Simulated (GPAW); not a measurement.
## Second-order optical response of GeSe2

Wanted: χ(2) of GeSe2 below and across the gap.

Calculated with GPAW 26.7.0; DFT, PBE, plane-wave PAW (GPAW data sets), scalar-relativistic, independent-particle second-harmonic generation.

## (1) Starting point

It takes space group I-4 (No. 82, tetragonal). The conventional cell has a = 5.507 Å, b = 5.507 Å, c = 9.937 Å, α = 90.00°, β = 90.00°, γ = 90.00°. Se has 2 Ge at 2.35 to 2.38 Å nearest. Nearest to Ge lie 4 Se at 2.38 Å. Nearest to Ge lie 4 Se at 2.35 Å. Farther neighbours and most contacts between anions are not listed.

## (2) Ground state

First the ground state: is it a metal or has it a gap?

This step: DFT, PBE, plane-wave PAW (GPAW data sets), scalar-relativistic, ground state (GPAW 26.7.0).

Input file gs.py:

```python
from ase import Atoms
from ase.dft.bandgap import bandgap
from gpaw import GPAW, PW, FermiDirac

atoms = Atoms(['Se', 'Se', 'Se', 'Se', 'Ge', 'Ge'],
              cell=[[-2.75365000, 2.75365000, 4.96870000],
                    [2.75365000, -2.75365000, 4.96870000],
                    [2.75365000, 2.75365000, -4.96870000]],
              scaled_positions=[[0.63800000, 0.61180000, 0.50620000],
                                [0.86820000, 0.36200000, 0.97380000],
                                [0.10560000, 0.13180000, 0.49380000],
                                [0.38820000, 0.89440000, 0.02620000],
                                [0.25000000, 0.75000000, 0.50000000],
                                [0.50000000, 0.50000000, 0.00000000]],
              pbc=[True, True, True])
atoms.calc = GPAW(mode=PW(500), xc='PBE', kpts={'size': (6, 6, 6), 'gamma': True},
                  occupations=FermiDirac(0.05), maxiter=150, txt='gs.txt')
print('energy (eV)', atoms.get_potential_energy())
print('Fermi level (eV)', atoms.calc.get_fermi_level())
print('valence electrons', atoms.calc.get_number_of_electrons())
print('gap (eV)', bandgap(atoms.calc, output=None)[0])
print('direct gap (eV)', bandgap(atoms.calc, direct=True, output=None)[0])
atoms.calc.write('gs.gpw')
```

Command:

```console
$ OMP_NUM_THREADS=1 python gs.py
```

Numbers of over 12 decimals in the logs are rounded to 6 here.

What it wrote:

```text
__  _  _
 | _ |_)|_||  |
 |__||  | ||/\| - 26.7.0

Versions:
  Python: 3.12.14
  ASE:    3.29.0
  Numpy:  2.5.5
  Scipy:  1.18.1
  Libxc:  7.0.0

Input parameters:
  mode=PW(ecut=500.0),
  kpts=MonkhorstPack(size=(6, 6, 6), gamma=True),
  maxiter=150,
  occupations=Occupations(name='fermi-dirac', width=0.05, fixmagmom=False),
  xc=XC(name='PBE')

Diagonalizing LCAO Hamiltonian
Converting LCAO to pw mode

           Se
[...]
|         22 |        10.800 |     0.000 |
|         23 |        10.800 |     0.000 |

Gap: 1.079 eV
Transition (v -> c):
  (s=0, k=0, n=15, [0.00, 0.00, 0.00]) -> (s=0, k=35, n=16, [0.50, 0.50, 0.50])
Direct/indirect transitions are different
Direct gap: 1.447 eV
Transition at: (s=0, k=0, n=15, [0.00, 0.00, 0.00])

--- standard output ---
energy (eV) -24.279527
Fermi level (eV) 5.226065
valence electrons 32.0
gap (eV) 1.079043
direct gap (eV) 1.447100
[key lines of the parts left out:]
Converged in 9 steps
Free energy:     -24.279527
dipole moment: (-5.371010, -12.535894, 16.156418)  # |e|*Ang
```

Elapsed: 73 s, on 1 thread of Arm Neoverse V2, shared host; peak memory 0.27 GiB.

Read-outs, printed or worked out from the files:

```
energy                 : -24.28 eV
Fermi energy           : 5.226 eV
gap on the k-mesh      : 1.079 eV
direct gap on the mesh : 1.447 eV
electrons              : 32
```

There is a gap, 1.08 eV on this mesh (points off the mesh can give less).

## (3) Momentum matrix elements

First the matrix elements, on the mesh without point-group folding.

This step: DFT, PBE, plane-wave PAW (GPAW data sets), scalar-relativistic, bands at fixed density, momentum matrix elements (GPAW 26.7.0).

Input file nlo.py:

```python
from ase.dft.bandgap import bandgap
from gpaw import GPAW, FermiDirac
from gpaw.nlopt.matrixel import make_nlodata

calc = GPAW('gs.gpw').fixed_density(kpts={'size': (6, 6, 6), 'gamma': True}, nbands=44, convergence={'bands': 38},
                                    occupations=FermiDirac(0.001), symmetry={'point_group': False, 'time_reversal': True}, txt='nlo.txt')
print('gap (eV)', bandgap(calc, output=None)[0])
print('direct gap (eV)', bandgap(calc, direct=True, output=None)[0])
print('top band over the Fermi level (eV)', min(calc.get_eigenvalues(kpt=k)[37] for k in range(len(calc.get_ibz_k_points()))) - calc.get_fermi_level())
calc.write('nlo.gpw', mode='all')
make_nlodata('nlo.gpw', ni=0, nf=38).write('mml.npz')
```

Command:

```console
$ OMP_NUM_THREADS=1 python nlo.py
```

What it wrote:

```text
Diagonalizing LCAO Hamiltonian
Converting LCAO to pw mode
convergence criteria:
- Maximum integral of absolute [eigenst]ate change: 4e-08 eV^2 / valence electron
maximum number of iterations: 150

SCF iterations
|iter     |      energy | eigst |  dens |
|iter:   1||             | +2.90 |       |
|iter:   2||             | +1.57 |       |
|iter:   3||             | +0.67 |       |
[...]
|iter:  12||             | -6.54 |       |
|iter:  13||             | -7.16 |       |
|iter:  14||             | -7.65c|       |
SCF steps: 14
  __  _  _
 | _ |_)|_||  |
[...]
Versions:
  Python: 3.12.14
  ASE:    3.29.0
  Numpy:  2.5.5
  Scipy:  1.18.1
  Libxc:  7.0.0

Input parameters:
  mode=PW(ecut=500.0),
  convergence={'bands': 38},
  gpts=array([35, 35, 35]),
  kpts=MonkhorstPack(size=(6, 6, 6), gamma=True),
  maxiter=150,
  nbands=44,
  occupations=Occupations(name='fermi-dirac', width=0.001, fixmagmom=False),
  parallel={},
  symmetry=Symmetry(point_group=False),
  xc=XC(name='PBE')

--- standard output ---
gap (eV) 1.079043
direct gap (eV) 1.447100
top band over the Fermi level (eV) 11.891384
At least 0.01 GB of memory is required on master.
Calculating momentum matrix elements for spin channel 0.
23.387665s |----------------------------------------| Time: 11.679s
```

Run time: 9 min. Hardware: 1 thread; peak memory 0.64 GiB.

## (4) Second-harmonic generation

χ(2) couples two photons to one and vanishes in a crystal with a centre of inversion.

This step: DFT, PBE, plane-wave PAW (GPAW data sets), scalar-relativistic, independent-particle second-harmonic generation (GPAW 26.7.0).

Input file shg.py:

```python
import numpy as np
from gpaw.mpi import world
from gpaw.nlopt.basic import NLOData
from gpaw.nlopt.shg import get_shg

nlodata = NLOData.load('mml.npz', comm=world)
w = np.linspace(0.05, 6, 121)
for pol in ['xxz', 'xyz', 'zxx', 'zxy']:
    x = get_shg(nlodata, freqs=w, eta=0.05, pol=pol, eshift=1.0, gauge='lg', out_name=f'shg_{pol}.npy')
    np.savetxt(f'shg_{pol}.txt', np.c_[w, x[1].real * 1e12, x[1].imag * 1e12], fmt='%.5g', header='eV, Re and Im chi(2) in pm/V')
```

Command:

```console
$ OMP_NUM_THREADS=1 python shg.py
```

What it wrote:

```text

--- standard output ---
Calculating SHG spectrum (in 1 cores).
Calculation in the lg gauge for element xxz.
At least 44.42 MB of memory is required.
55.818794s |----------------------------------------| Time: 27.824s

Calculating SHG spectrum (in 1 cores).
Calculation in the lg gauge for element xyz.
At least 44.42 MB of memory is required.
55.748352s |----------------------------------------| Time: 27.949s

Calculating SHG spectrum (in 1 cores).
Calculation in the lg gauge for element zxx.
At least 44.42 MB of memory is required.
55.705814s |----------------------------------------| Time: 27.815s

Calculating SHG spectrum (in 1 cores).
Calculation in the lg gauge for element zxy.
At least 44.42 MB of memory is required.
55.447063s |----------------------------------------| Time: 27.724s
```

It took 1.9 min on 1 thread; peak memory 0.1 GiB.

Numbers from this step:

```
largest chi(2) component at low energy : 118.5 pm/V
largest chi(2) at a resonance          : 950.1 pm/V
```

Sum at mesh points, not converged in k. The |χ(2)(−2ω;ω,ω)| by pump photon energy:

```csv
pump photon energy (eV),xxz (pm/V),xyz (pm/V),zxx (pm/V),zxy (pm/V)
0.5,32.6,132,31.8,115
1.0,49.4,194,45.8,181
1.5,168,491,159,793
2.0,140,587,171,340
2.5,206,400,90.6,248
3.0,243,677,144,228
3.5,102,81.1,128,300
4.0,108,156,160,214
4.5,66.3,36.1,121,164
5.0,43.3,115,92.6,124
5.5,46.3,67.0,123,209
6.0,39.5,53.3,38.5,18.6
```

## (5) Scissors in SHG of 2 eV

A scissors shift moves all empty bands up rigidly, as a cheap stand-in for the quasiparticle correction.

Input file shg.py:

```python
import numpy as np
from gpaw.mpi import world
from gpaw.nlopt.basic import NLOData
from gpaw.nlopt.shg import get_shg

nlodata = NLOData.load('mml.npz', comm=world)
w = np.linspace(0.05, 6, 121)
for pol in ['xxz', 'xyz']:
    x = get_shg(nlodata, freqs=w, eta=0.15, pol=pol, eshift=2.0, gauge='lg', out_name=f'shg_{pol}.npy')
    np.savetxt(f'shg_{pol}.txt', np.c_[w, x[1].real * 1e12, x[1].imag * 1e12], fmt='%.5g', header='eV, Re and Im chi(2) in pm/V')
```

Command:

```console
$ OMP_NUM_THREADS=1 python shg.py
```

What it wrote:

```text

--- standard output ---
Calculating SHG spectrum (in 1 cores).
Calculation in the lg gauge for element xxz.
At least 44.42 MB of memory is required.
55.867580s |----------------------------------------| Time: 27.906s

Calculating SHG spectrum (in 1 cores).
Calculation in the lg gauge for element xyz.
At least 44.42 MB of memory is required.
55.755482s |----------------------------------------| Time: 27.964s
```

Elapsed: 57 s, on 1 thread; peak memory 0.1 GiB.

Numbers from this step:

```
largest chi(2) component at low energy : 70.88 pm/V
largest chi(2) at a resonance          : 373.1 pm/V
```

Sum at mesh points, not converged in k. Table of |χ(2)(−2ω;ω,ω)| by pump photon energy:

```csv
pump photon energy (eV),xxz (pm/V),xyz (pm/V)
0.2,17.3,71.5
0.4,17.9,73.7
0.6,18.9,77.5
0.8,20.4,83.4
1.0,22.8,92.2
1.2,26.4,105
1.4,32.0,126
1.6,41.6,161
1.8,59.3,221
2.0,86.8,297
2.2,92.1,350
2.4,85.2,369
2.6,95.1,372
2.8,99.6,334
3.0,118,296
3.2,91.3,304
3.4,81.9,306
3.6,61.3,276
3.8,58.0,242
4.0,22.8,197
4.2,13.6,70.6
4.4,35.4,66.9
4.6,47.3,69.3
4.8,55.5,38.3
5.0,40.3,42.4
5.2,61.7,38.6
5.4,35.6,65.7
5.6,25.0,67.0
5.8,14.7,37.1
6.0,4.99,44.9
```

The low-energy χ(2) xyz goes from 118 to 70.9 pm/V, at about the same cost with the bands' step included (this step alone took 57 s, against 1.9 min).

## (6) Summary of results

| Quantity | Value |
| --- | --- |
| largest chi(2) component at low energy (second-harmonic generation, xyz, scissors 1 eV) | 118 pm/V |
| largest chi(2) component at low energy (scissors in SHG of 2 eV, xyz) | 70.9 pm/V |

**Reading.** χ(2) at low energy, read on the largest component that both runs hold, moves in “scissors in SHG of 2 eV” (-40 %). The largest component at low energy is 118 pm/V with a scissors shift of 1 eV; the highest resonance of the components run reaches 950 pm/V on the program's fine grid, a height that hangs on mesh and broadening. Heights and fine structure depend on the k-mesh and the broadening typed. These are independent-particle sums without local fields or excitons; the scissors shift is typed, and χ(2) falls as the gap grows. Second-order sums converge slowly in k, and this mesh is coarse, so single components can be off by a large factor. Besides steps told in other documents, this task had 1 run with a known fault of program or setting; those not told in a step above aren't shown.

[Machine, clock and banner lines and Python warnings are left out of the logs.]

[Logs are printed without paths, hosts, clocks, repeated set-up lines and the standing remarks that a program may print on its own settings, such as how far it seeks lower states.]

[Hosts, paths, dates, database ids (printed as entryN), source tags and the programs' standing remarks are cut or masked in the printed files.]
